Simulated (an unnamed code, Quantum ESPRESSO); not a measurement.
# Simulated XPS, UPS and emission spectra of ZnInGaO4, part 5 of 7

Wanted: projected DOS of ZnInGaO4, weighted into photoemission and X-ray emission spectra, at several levels of theory.

The unnamed code and Quantum ESPRESSO 7.5; DFT, PBE, plane-wave PAW, default files, scalar-relativistic (the session's first sound run).

So far. Step 4 (With LDA): At this level the gap is 0.98 eV on the path. Step 5 (The same cell in Quantum ESPRESSO): At this level the gap is 1.08 eV on the k-mesh of the self-consistent run, which can miss the band edges.

## Step 7: Projected DOS and spectra

Level of this step: DFT, PBE, plane waves, ultrasoft GBRV pseudopotentials, scalar-relativistic (Quantum ESPRESSO).

projwfc.x splits the states by atom and shell, which the spectra need, since each shell has its own cross section.

File projwfc.in:

```
&projwfc
  prefix = 'pes'
  outdir = './tmp'
  filpdos = 'pes'
  ngauss = 0
  degauss = 0.00735
  DeltaE = 0.05
  Emin = -18.71
  Emax = 21.29
/
```

Command:

```sh
$ OMP_NUM_THREADS=1 mpirun -n 4 projwfc.x -nk 4 -in projwfc.in > projwfc.out
```

The program printed:

```text
[banner, memory and clock lines left out]
Program PROJWFC v.7.5 starts

          URL

     ./tmp/pes.save/

     IMPORTANT: XC functional enforced from input :
     Exchange-correlation= PBE
                           (   1   4   3   4   0   0   0)
     Any further DFT definition will be discarded
     Please, verify this is what you really want

     G-vector sticks info

     Check: negative core charge=   -0.000002

     Gaussian broadening (read from input): ngauss,degauss=   0    0.007350

     Calling projwave ....

  Problem Sizes
  natomwfc =           50
  nbnd     =           56
  nkstot   =          189
  npwx     =         2488
  nkb      =          106

     Atomic states used for projection
     (read from pseudopotential files):

     state #   1: atom   1 (In ), wfc  1 (l=2 m= 1)
     state #   2: atom   1 (In ), wfc  1 (l=2 m= 2)
     state #   3: atom   1 (In ), wfc  1 (l=2 m= 3)
     state #   4: atom   1 (In ), wfc  1 (l=2 m= 4)
     state #   5: atom   1 (In ), wfc  1 (l=2 m= 5)
     state #   6: atom   1 (In ), wfc  2 (l=0 m= 1)
     state #   7: atom   1 (In ), wfc  3 (l=1 m= 1)
     state #   8: atom   1 (In ), wfc  3 (l=1 m= 2)
     state #   9: atom   1 (In ), wfc  3 (l=1 m= 3)
     state #  10: atom   2 (Ga ), wfc  1 (l=1 m= 1)
     state #  11: atom   2 (Ga ), wfc  1 (l=1 m= 2)
     state #  12: atom   2 (Ga ), wfc  1 (l=1 m= 3)
     state #  13: atom   2 (Ga ), wfc  2 (l=2 m= 1)
     state #  14: atom   2 (Ga ), wfc  2 (l=2 m= 2)
     state #  15: atom   2 (Ga ), wfc  2 (l=2 m= 3)
     state #  16: atom   2 (Ga ), wfc  2 (l=2 m= 4)
     state #  17: atom   2 (Ga ), wfc  2 (l=2 m= 5)
     state #  18: atom   2 (Ga ), wfc  3 (l=0 m= 1)
     state #  19: atom   2 (Ga ), wfc  4 (l=1 m= 1)
     state #  20: atom   2 (Ga ), wfc  4 (l=1 m= 2)
     state #  21: atom   2 (Ga ), wfc  4 (l=1 m= 3)
     state #  22: atom   3 (Zn ), wfc  1 (l=0 m= 1)
     state #  23: atom   3 (Zn ), wfc  2 (l=1 m= 1)
     state #  24: atom   3 (Zn ), wfc  2 (l=1 m= 2)
     state #  25: atom   3 (Zn ), wfc  2 (l=1 m= 3)
     state #  26: atom   3 (Zn ), wfc  3 (l=2 m= 1)
     state #  27: atom   3 (Zn ), wfc  3 (l=2 m= 2)
     state #  28: atom   3 (Zn ), wfc  3 (l=2 m= 3)
     state #  29: atom   3 (Zn ), wfc  3 (l=2 m= 4)
     state #  30: atom   3 (Zn ), wfc  3 (l=2 m= 5)
     state #  31: atom   3 (Zn ), wfc  4 (l=0 m= 1)
     state #  32: atom   3 (Zn ), wfc  5 (l=1 m= 1)
     state #  33: atom   3 (Zn ), wfc  5 (l=1 m= 2)
     state #  34: atom   3 (Zn ), wfc  5 (l=1 m= 3)
     state #  35: atom   4 (O  ), wfc  1 (l=0 m= 1)
     state #  36: atom   4 (O  ), wfc  2 (l=1 m= 1)
     state #  37: atom   4 (O  ), wfc  2 (l=1 m= 2)
     state #  38: atom   4 (O  ), wfc  2 (l=1 m= 3)
     state #  39: atom   5 (O  ), wfc  1 (l=0 m= 1)
     state #  40: atom   5 (O  ), wfc  2 (l=1 m= 1)
     state #  41: atom   5 (O  ), wfc  2 (l=1 m= 2)
     state #  42: atom   5 (O  ), wfc  2 (l=1 m= 3)
     state #  43: atom   6 (O  ), wfc  1 (l=0 m= 1)
     state #  44: atom   6 (O  ), wfc  2 (l=1 m= 1)
     state #  45: atom   6 (O  ), wfc  2 (l=1 m= 2)
     state #  46: atom   6 (O  ), wfc  2 (l=1 m= 3)
     state #  47: atom   7 (O  ), wfc  1 (l=0 m= 1)
     state #  48: atom   7 (O  ), wfc  2 (l=1 m= 1)
     state #  49: atom   7 (O  ), wfc  2 (l=1 m= 2)
     state #  50: atom   7 (O  ), wfc  2 (l=1 m= 3)

 k =   0.0000000000  0.0000000000  0.0000000000
==== e(   1) =  -114.30317 eV ====
     psi = 0.996*[#  22]+0.001*[#  19]
    |psi|^2 = 1.000
==== e(   2) =   -84.03403 eV ====
     psi = 0.500*[#  11]+0.500*[#  12]
    |psi|^2 = 1.000
==== e(   3) =   -84.03403 eV ====
     psi = 0.500*[#  11]+0.500*[#  12]
    |psi|^2 = 1.000
==== e(   4) =   -83.94253 eV ====
     psi = 1.000*[#  10]
    |psi|^2 = 1.000
==== e(   5) =   -68.50229 eV ====
     psi = 0.500*[#  24]+0.500*[#  25]
    |psi|^2 = 1.000
==== e(   6) =   -68.50229 eV ====
     psi = 0.500*[#  24]+0.500*[#  25]
    |psi|^2 = 1.000
==== e(   7) =   -68.49482 eV ====
     psi = 0.999*[#  23]
    |psi|^2 = 1.000
==== e(   8) =    -9.84034 eV ====
     psi = 0.526*[#  39]+0.164*[#  18]+0.092*[#  43]+0.058*[#  35]+0.046*[#  31]
          +0.041*[#  32]+0.032*[#   6]+0.020*[#  47]+0.010*[#  13]+0.006*[#   7]
          +0.001*[#  36]
    |psi|^2 = 0.999
==== e(   9) =    -8.94958 eV ====
     psi = 0.328*[#  43]+0.275*[#  47]+0.116*[#   6]+0.102*[#  39]+0.093*[#  32]
          +0.034*[#  13]+0.026*[#  19]+0.010*[#   1]+0.005*[#  31]+0.003*[#  48]
          +0.002*[#  44]+0.001*[#  18]+0.001*[#  26]
    |psi|^2 = 0.998
==== e(  10) =    -8.36608 eV ====
     psi = 0.598*[#  35]+0.118*[#  31]+0.074*[#  19]+0.065*[#  43]+0.049*[#  39]
          +0.036*[#  47]+0.027*[#  13]+0.022*[#   7]+0.004*[#  26]+0.002*[#  40]
          +0.002*[#  18]
    |psi|^2 = 0.999
==== e(  11) =    -7.97714 eV ====
     psi = 0.417*[#  47]+0.263*[#  43]+0.082*[#   7]+0.074*[#  35]+0.060*[#  13]
          +0.048*[#  39]+0.038*[#  32]+0.008*[#  26]+0.004*[#  19]+0.002*[#   6]

    |psi|^2 = 0.998
==== e(  12) =    -4.73894 eV ====
     psi = 0.485*[#  16]+0.485*[#  17]+0.015*[#  41]+0.015*[#  42]
    |psi|^2 = 1.000
==== e(  13) =    -4.73894 eV ====
     psi = 0.485*[#  16]+0.485*[#  17]+0.015*[#  41]+0.015*[#  42]
    |psi|^2 = 1.000
==== e(  14) =    -4.37432 eV ====
     psi = 0.488*[#  14]+0.488*[#  15]+0.007*[#   4]+0.007*[#   5]+0.003*[#   2]
          +0.003*[#   3]+0.001*[#  45]+0.001*[#  46]
    |psi|^2 = 1.000
==== e(  15) =    -4.37432 eV ====
     psi = 0.488*[#  14]+0.488*[#  15]+0.007*[#   4]+0.007*[#   5]+0.003*[#   2]
          +0.003*[#   3]+0.001*[#  45]+0.001*[#  46]
    |psi|^2 = 1.000
==== e(  16) =    -4.12947 eV ====
     psi = 0.621*[#   1]+0.303*[#  13]+0.019*[#  44]+0.013*[#  35]+0.011*[#  39]
          +0.010*[#  47]+0.007*[#  48]+0.004*[#  18]+0.003*[#  43]+0.002*[#  36]
          +0.002*[#  26]+0.002*[#  19]+0.001*[#   6]+0.001*[#   7]
    |psi|^2 = 1.000
[...]
psi = 0.399*[#   4]+0.399*[#   5]+0.073*[#   2]+0.073*[#   3]+0.010*[#  14]
          +0.010*[#  15]+0.009*[#  49]+0.009*[#  50]+0.008*[#  45]+0.008*[#  46]

[...]
psi = 0.399*[#   4]+0.399*[#   5]+0.073*[#   2]+0.073*[#   3]+0.010*[#  14]
          +0.010*[#  15]+0.009*[#  49]+0.009*[#  50]+0.008*[#  45]+0.008*[#  46]

[...]
psi = 0.547*[#  13]+0.343*[#   1]+0.035*[#  39]+0.028*[#  43]+0.018*[#  35]
          +0.007*[#  36]+0.006*[#  31]+0.003*[#  32]+0.003*[#  18]+0.003*[#  48]
          +0.002*[#   6]+0.001*[#   7]+0.001*[#  26]
[...]
psi = 0.418*[#   2]+0.418*[#   3]+0.081*[#   4]+0.081*[#   5]
[...]
psi = 0.418*[#   2]+0.418*[#   3]+0.081*[#   4]+0.081*[#   5]
[...]
k =   0.0000000000 -0.5112002819  0.0569162535
[...]
psi = 0.987*[#  22]+0.005*[#  33]+0.005*[#  34]
[...]
psi = 0.500*[#  11]+0.500*[#  12]
[...]
psi = 0.500*[#  11]+0.500*[#  12]
[...]
psi = 1.000*[#  10]
[...]
psi = 0.500*[#  24]+0.500*[#  25]
[...]
psi = 0.499*[#  24]+0.499*[#  25]
[...]
psi = 0.999*[#  23]
[...]
+0.005*[#  17]+0.004*[#   8]+0.004*[#   9]+0.001*[#  36]
[...]
+0.001*[#  40]+0.001*[#  22]+0.001*[#  29]+0.001*[#  30]
[...]
psi = 0.487*[#  16]+0.487*[#  17]+0.013*[#  41]+0.013*[#  42]
[...]
psi = 0.350*[#   2]+0.350*[#   3]+0.149*[#   4]+0.149*[#   5]
[...]
+0.002*[#  49]+0.002*[#  50]+0.001*[#   4]+0.001*[#   5]
[...]
+0.002*[#  19]+0.001*[#  18]+0.001*[#  37]+0.001*[#  38]
[...]
psi = 0.001*[#   8]+0.001*[#   9]
[...]
k =   0.0000000000 -0.7668004229  0.0853743803
[...]
psi = 0.985*[#  22]+0.006*[#  33]+0.006*[#  34]
[...]
psi = 0.500*[#  11]+0.500*[#  12]
[...]
psi = 0.500*[#  11]+0.500*[#  12]
[...]
psi = 1.000*[#  10]
[...]
psi = 0.999*[#  23]
[...]
psi = 0.489*[#  16]+0.489*[#  17]+0.010*[#  41]+0.010*[#  42]
[...]
psi = 0.276*[#   4]+0.276*[#   5]+0.222*[#   2]+0.222*[#   3]
[...]
k =   0.0000000000 -1.0224005639  0.1138325070
[...]
psi = 0.988*[#  22]+0.004*[#  33]+0.004*[#  34]
[...]
psi = 1.000*[#  10]
[...]
psi = 0.999*[#  23]
[...]
psi = 0.491*[#  16]+0.491*[#  17]+0.008*[#  41]+0.008*[#  42]
[...]
psi = 0.398*[#   4]+0.398*[#   5]+0.100*[#   2]+0.100*[#   3]
[...]
k =   0.0000000000 -1.2780007048  0.1422906338
[...]
psi = 1.000*[#  10]
[...]
psi = 0.499*[#  24]+0.499*[#  25]
[...]
psi = 0.499*[#  24]+0.499*[#  25]
[...]
psi = 0.999*[#  23]
[...]
psi = 0.493*[#  16]+0.493*[#  17]+0.006*[#  41]+0.006*[#  42]
[...]
psi = 0.493*[#  14]+0.493*[#  15]+0.004*[#   2]+0.004*[#   3]
[...]
psi = 0.446*[#   4]+0.446*[#   5]+0.053*[#   2]+0.053*[#   3]
[...]
+0.006*[#  45]+0.006*[#  46]+0.005*[#  32]+0.002*[#   7]+0.002*[#  39
[... cut ...]
  1]
[...]
psi = 0.485*[#  16]+0.485*[#  17]+0.015*[#  41]+0.015*[#  42]
[...]
psi = 0.485*[#  16]+0.485*[#  17]+0.015*[#  41]+0.015*[#  42]
[...]
psi = 0.418*[#   2]+0.418*[#   3]+0.081*[#   4]+0.081*[#   5]
[...]
psi = 0.418*[#   2]+0.418*[#   3]+0.081*[#   4]+0.081*[#   5]
[...]
+0.001*[#  35]+0.001*[#  47]
[...]
+0.002*[#   7]
[...]
+0.001*[#  13]
[...]
+0.001*[#  30]+0.001*[#  16]+0.001*[#  17]
[...]
+0.004*[#  42]+0.002*[#  27]+0.002*[#  28]
[...]
+0.004*[#  42]+0.002*[#  27]+0.002*[#  28]
[...]
+0.002*[#  46]
[...]
+0.002*[#  46]
[...]
+0.001*[#  13]
[...]
+0.010*[#  43]+0.009*[#  39]
[...]
+0.002*[#  48]+0.001*[#  44]
[...]
+0.008*[#  35]+0.007*[#  39]+0.001*[#  44]
[...]
+0.003*[#  18]+0.002*[#  48]
[...]
+0.005*[#  41]+0.005*[#  42]+0.002*[#  45]+0.002*[#  46]
[...]
+0.002*[#  44]+0.002*[#  19]+0.001*[#   6]
[...]
psi = 0.001*[#  20]+0.001*[#  21]
[...]
psi = 0.001*[#  20]+0.001*[#  21]
[...]
+0.002*[#   6]+0.001*[#  36]
[...]
k =  -0.0000000000  2.8116015506  0.1138325072
[...]
psi = 0.992*[#  22]+0.002*[#  33]+0.002*[#  34]+0.001*[#  19]
[...]
psi = 0.500*[#  11]+0.500*[#  12]
[...]
psi = 0.500*[#  11]+0.500*[#  12]
[...]
psi = 1.000*[#  10]
[...]
psi = 0.500*[#  24]+0.500*[#  25]
[...]
psi = 0.499*[#  24]+0.499*[#  25]
[...]
psi = 0.999*[#  23]
[...]
+0.001*[#  17]+0.001*[#  36]+0.001*[#  44]
[...]
+0.003*[#  44]+0.002*[#  48]
[...]
+0.005*[#  26]+0.002*[#   6]+0.002*[#  32]+0.001*[#  18]
[...]
psi = 0.485*[#  16]+0.485*[#  17]+0.014*[#  41]+0.014*[#  42]
[...]
+0.003*[#   3]+0.001*[#  45]+0.001*[#  46]
[...]
+0.001*[#  47]
[...]
+0.002*[#  43]+0.002*[#  32]+0.001*[#  31]+0.001*[#  44]
[...]
+0.002*[#  17]+0.002*[#  47]+0.002*[#  36]+0.001*[#  18]
[...]
psi = 0.404*[#   2]+0.404*[#   3]+0.094*[#   4]+0.094*[#   5]
[...]
+0.001*[#  31]
[...]
+0.001*[#   8]+0.001*[#   9]+0.001*[#  45]+0.001*[#  46]
[...]
+0.004*[#  42]+0.002*[#  18]+0.002*[#  20]+0.002*[#  21]
    |psi|^2 = 1.000
==== e(  24) =     3.67206 eV ====
     psi = 0.337*[#  29]+0.337*[#  30]+0.106*[#  37]+0.106*[#  38]+0.050*[#  27]
[...]
+0.002*[#  20]+0.002*[#  21]
    |psi|^2 = 1.000
==== e(  25) =     3.99797 eV ====
     psi = 0.250*[#  36]+0.104*[#  48]+0.093*[#  44]+0.087*[#  26]+0.067*[#   6]
[...]
+0.002*[#  38]+0.001*[#   7]+0.001*[#  16]+0.001*[#  17]
    |psi|^2 = 0.997
==== e(  26) =     4.62455 eV ====
     psi = 0.418*[#  27]+0.418*[#  28]+0.067*[#  29]+0.067*[#  30]+0.010*[#  49]
          +0.010*[#  50]+0.003*[#  41]+0.003*[#  42]
    |psi|^2 = 1.000
==== e(  27) =     4.62689 eV ====
     psi = 0.394*[#  27]+0.394*[#  28]+0.047*[#  29]+0.047*[#  30]+0.043*[#  26]
[...]
+0.001*[#  19]
    |psi|^2 = 0.999
==== e(  28) =     4.97777 eV ====
     psi = 0.218*[#  44]+0.173*[#  48]+0.168*[#  26]+0.125*[#  40]+0.079*[#  19]
[...]
+0.002*[#   7]+0.001*[#  35]
    |psi|^2 = 0.996
==== e(  29) =     5.97806 eV ====
     psi = 0.312*[#  41]+0.312*[#  42]+0.102*[#  26]+0.039*[#  48]+0.026*[#  44]
[...]
+0.007*[#  43]+0.006*[#  27]+0.006*[#  28]+0.005*[#  47]+0.004*[#  19]
          +0.003*[#  36]+0.002*[#  39]+0.002*[#   8]+0.002*[#   9]+0.002*[#  31]
          +0.001*[#   1]+0.001*[#  13]+0.001*[#  33]+0.001*[#  34]
    |psi|^2 = 0.995
==== e(  30) =     6.07499 eV ====
     psi = 0.385*[#  41]+0.385*[#  42]+0.044*[#  20]+0.044*[#  21]+0.033*[#  45]
          +0.033*[#  46]+0.012*[#  16]+0.012*[#  17]+0.006*[#  27]+0.006*[#  28]
          +0.006*[#  49]+0.006*[#  50]+0.005*[#  29]+0.005*[#  30]+0.003*[#  37]
          +0.003*[#  38]+0.002*[#   8]+0.002*[#   9]+0.002*[#  33]+0.002*[#  34]

    |psi|^2 = 0.996
==== e(  31) =     6.47238 eV ====
     psi = 0.215*[#  40]+0.117*[#  45]+0.117*[#  46]+0.112*[#  36]+0.064*[#   6]
          +0.057*[#  49]+0.057*[#  50]+0.044*[#  31]+0.028*[#  43]+0.026*[#  47]
          +0.015*[#  26]+0.015*[#  32]+0.014*[#  18]+0.011*[#  35]+0.010*[#  27]
          +0.010*[#  28]+0.010*[#  41]+0.010*[#  42]+0.009*[#  19]+0.008*[#  39]
          +0.008*[#  44]+0.005*[#   8]+0.005*[#   9]+0.005*[#  3
```

Hardware: 4 MPI ranks of Arm Neoverse V2, shared host.

Numbers from this step:

```
gap from the DOS mesh                          : 1.085 eV
share of occupied states in no projected shell : 0.0018 of the occupied states in the window
```

The DOS has structure finer than the step of the table below, so its rows give means over 1 eV, whole bins alone (the curve runs from -20.1 to 12.7 eV). Peaks (eV: height): total -16.7: 9.38, -13.0: 27.3, -12.5: 22.4, -3.9: 12.8; O 2p -2.2: 4.60, -1.5: 4.94, -0.7: 7.46, -0.3: 7.49; Zn 3d -4.6: 5.42, -3.9: 10; In 4d -12.5: 18.6; Ga 3d -13.0: 26.4.

Table of DOS by E, zero at the valence-band maximum; means over each step; 7 of 12 lines; values in states/eV/cell:

```csv
E (eV),total,O 2p,Zn 3d,In 4d,Ga 3d,Ga 4p,In 5p
-19,0.0136,4.3e-5,0,0,1.7e-4,2.3e-4,1.8e-4
-18,2.09,0.00687,0.00153,0.00565,0.108,0.228,0.0221
-17,5.81,0.0101,0.0432,0.242,0.167,0.182,0.296
-16,0.0902,1.3e-4,0.00137,0.00122,0.00206,0.00378,0.00339
-15,0,0,0,0,0,0,0
-14,0.0118,3.3e-4,0,0,0.0115,4.4e-6,0
-13,13.1,0.192,0.00336,3.57,9.07,0.0334,0.0121
-12,6.92,0.0807,0.00426,5.99,0.512,0.0137,0.0186
-11,0.0188,4.0e-4,3.7e-5,0.0149,6.5e-4,9.6e-5,3.0e-5
-10,0,0,0,0,0,0,0
-9,0,0,0,0,0,0,0
-8,0,0,0,0,0,0,0
-7,0.482,0.289,0.0184,0.00234,0.00202,0.0234,0.00338
-6,1.13,0.671,0.0648,0.00491,0.0101,0.0392,0.00885
-5,6.62,2.61,2.97,0.0226,0.0177,0.176,0.0805
-4,7.67,2.25,4.58,0.0191,0.0174,0.238,0.125
-3,4.77,2.77,1.15,0.0198,0.0282,0.208,0.239
-2,4.69,3.58,0.405,0.0244,0.0161,0.100,0.253
-1,6.09,5.17,0.436,0.0592,0.0225,0.0486,0.0779
0,2.55,2.16,0.296,0.0158,0.00408,0.00573,0.00547
1,0.00766,6.9e-4,1.8e-5,0,0,5.9e-5,4.9e-5
2,0.113,0.0243,4.1e-4,5.5e-5,3.8e-5,0.00277,0.00221
3,0.285,0.0763,5.6e-4,1.8e-4,1.0e-4,0.0117,0.00908
4,0.668,0.191,7.5e-4,5.4e-4,3.0e-4,0.0392,0.0237
5,1.65,0.405,0.00118,0.00108,6.6e-4,0.183,0.0454
6,2.35,0.509,0.00235,0.00103,8.3e-4,0.244,0.174
7,1.46,0.225,0.00208,8.5e-4,5.1e-4,0.121,0.341
8,2.59,0.497,0.00358,9.5e-4,0.00188,0.476,0.397
9,2.50,0.402,0.00331,8.0e-4,5.2e-4,0.293,0.596
10,2.36,0.322,0.00221,5.6e-4,2.8e-4,0.289,0.811
11,3.40,0.356,0.00215,7.9e-4,6.1e-4,0.719,0.710
12,3.25,0.290,0.00122,5.5e-4,6.7e-4,0.792,0.788
```

[end of part 5 of 7]

[Logs are printed without paths, hosts, clocks, repeated set-up lines and the standing remarks that a program may print on its own settings, such as how far it seeks lower states.]

[Hosts, paths, dates, database ids (printed as entryN), source tags and the programs' standing remarks are cut or masked in the printed files.]

[Maps of the electrostatic potential energy from the unnamed code leave out the sawtooth potential of an applied field or a dipole correction, so their vacuum need not be flat; work functions include it.]

[Peak lists hold at most the 14 tallest peaks of each spectrum; further lines can be left out.]
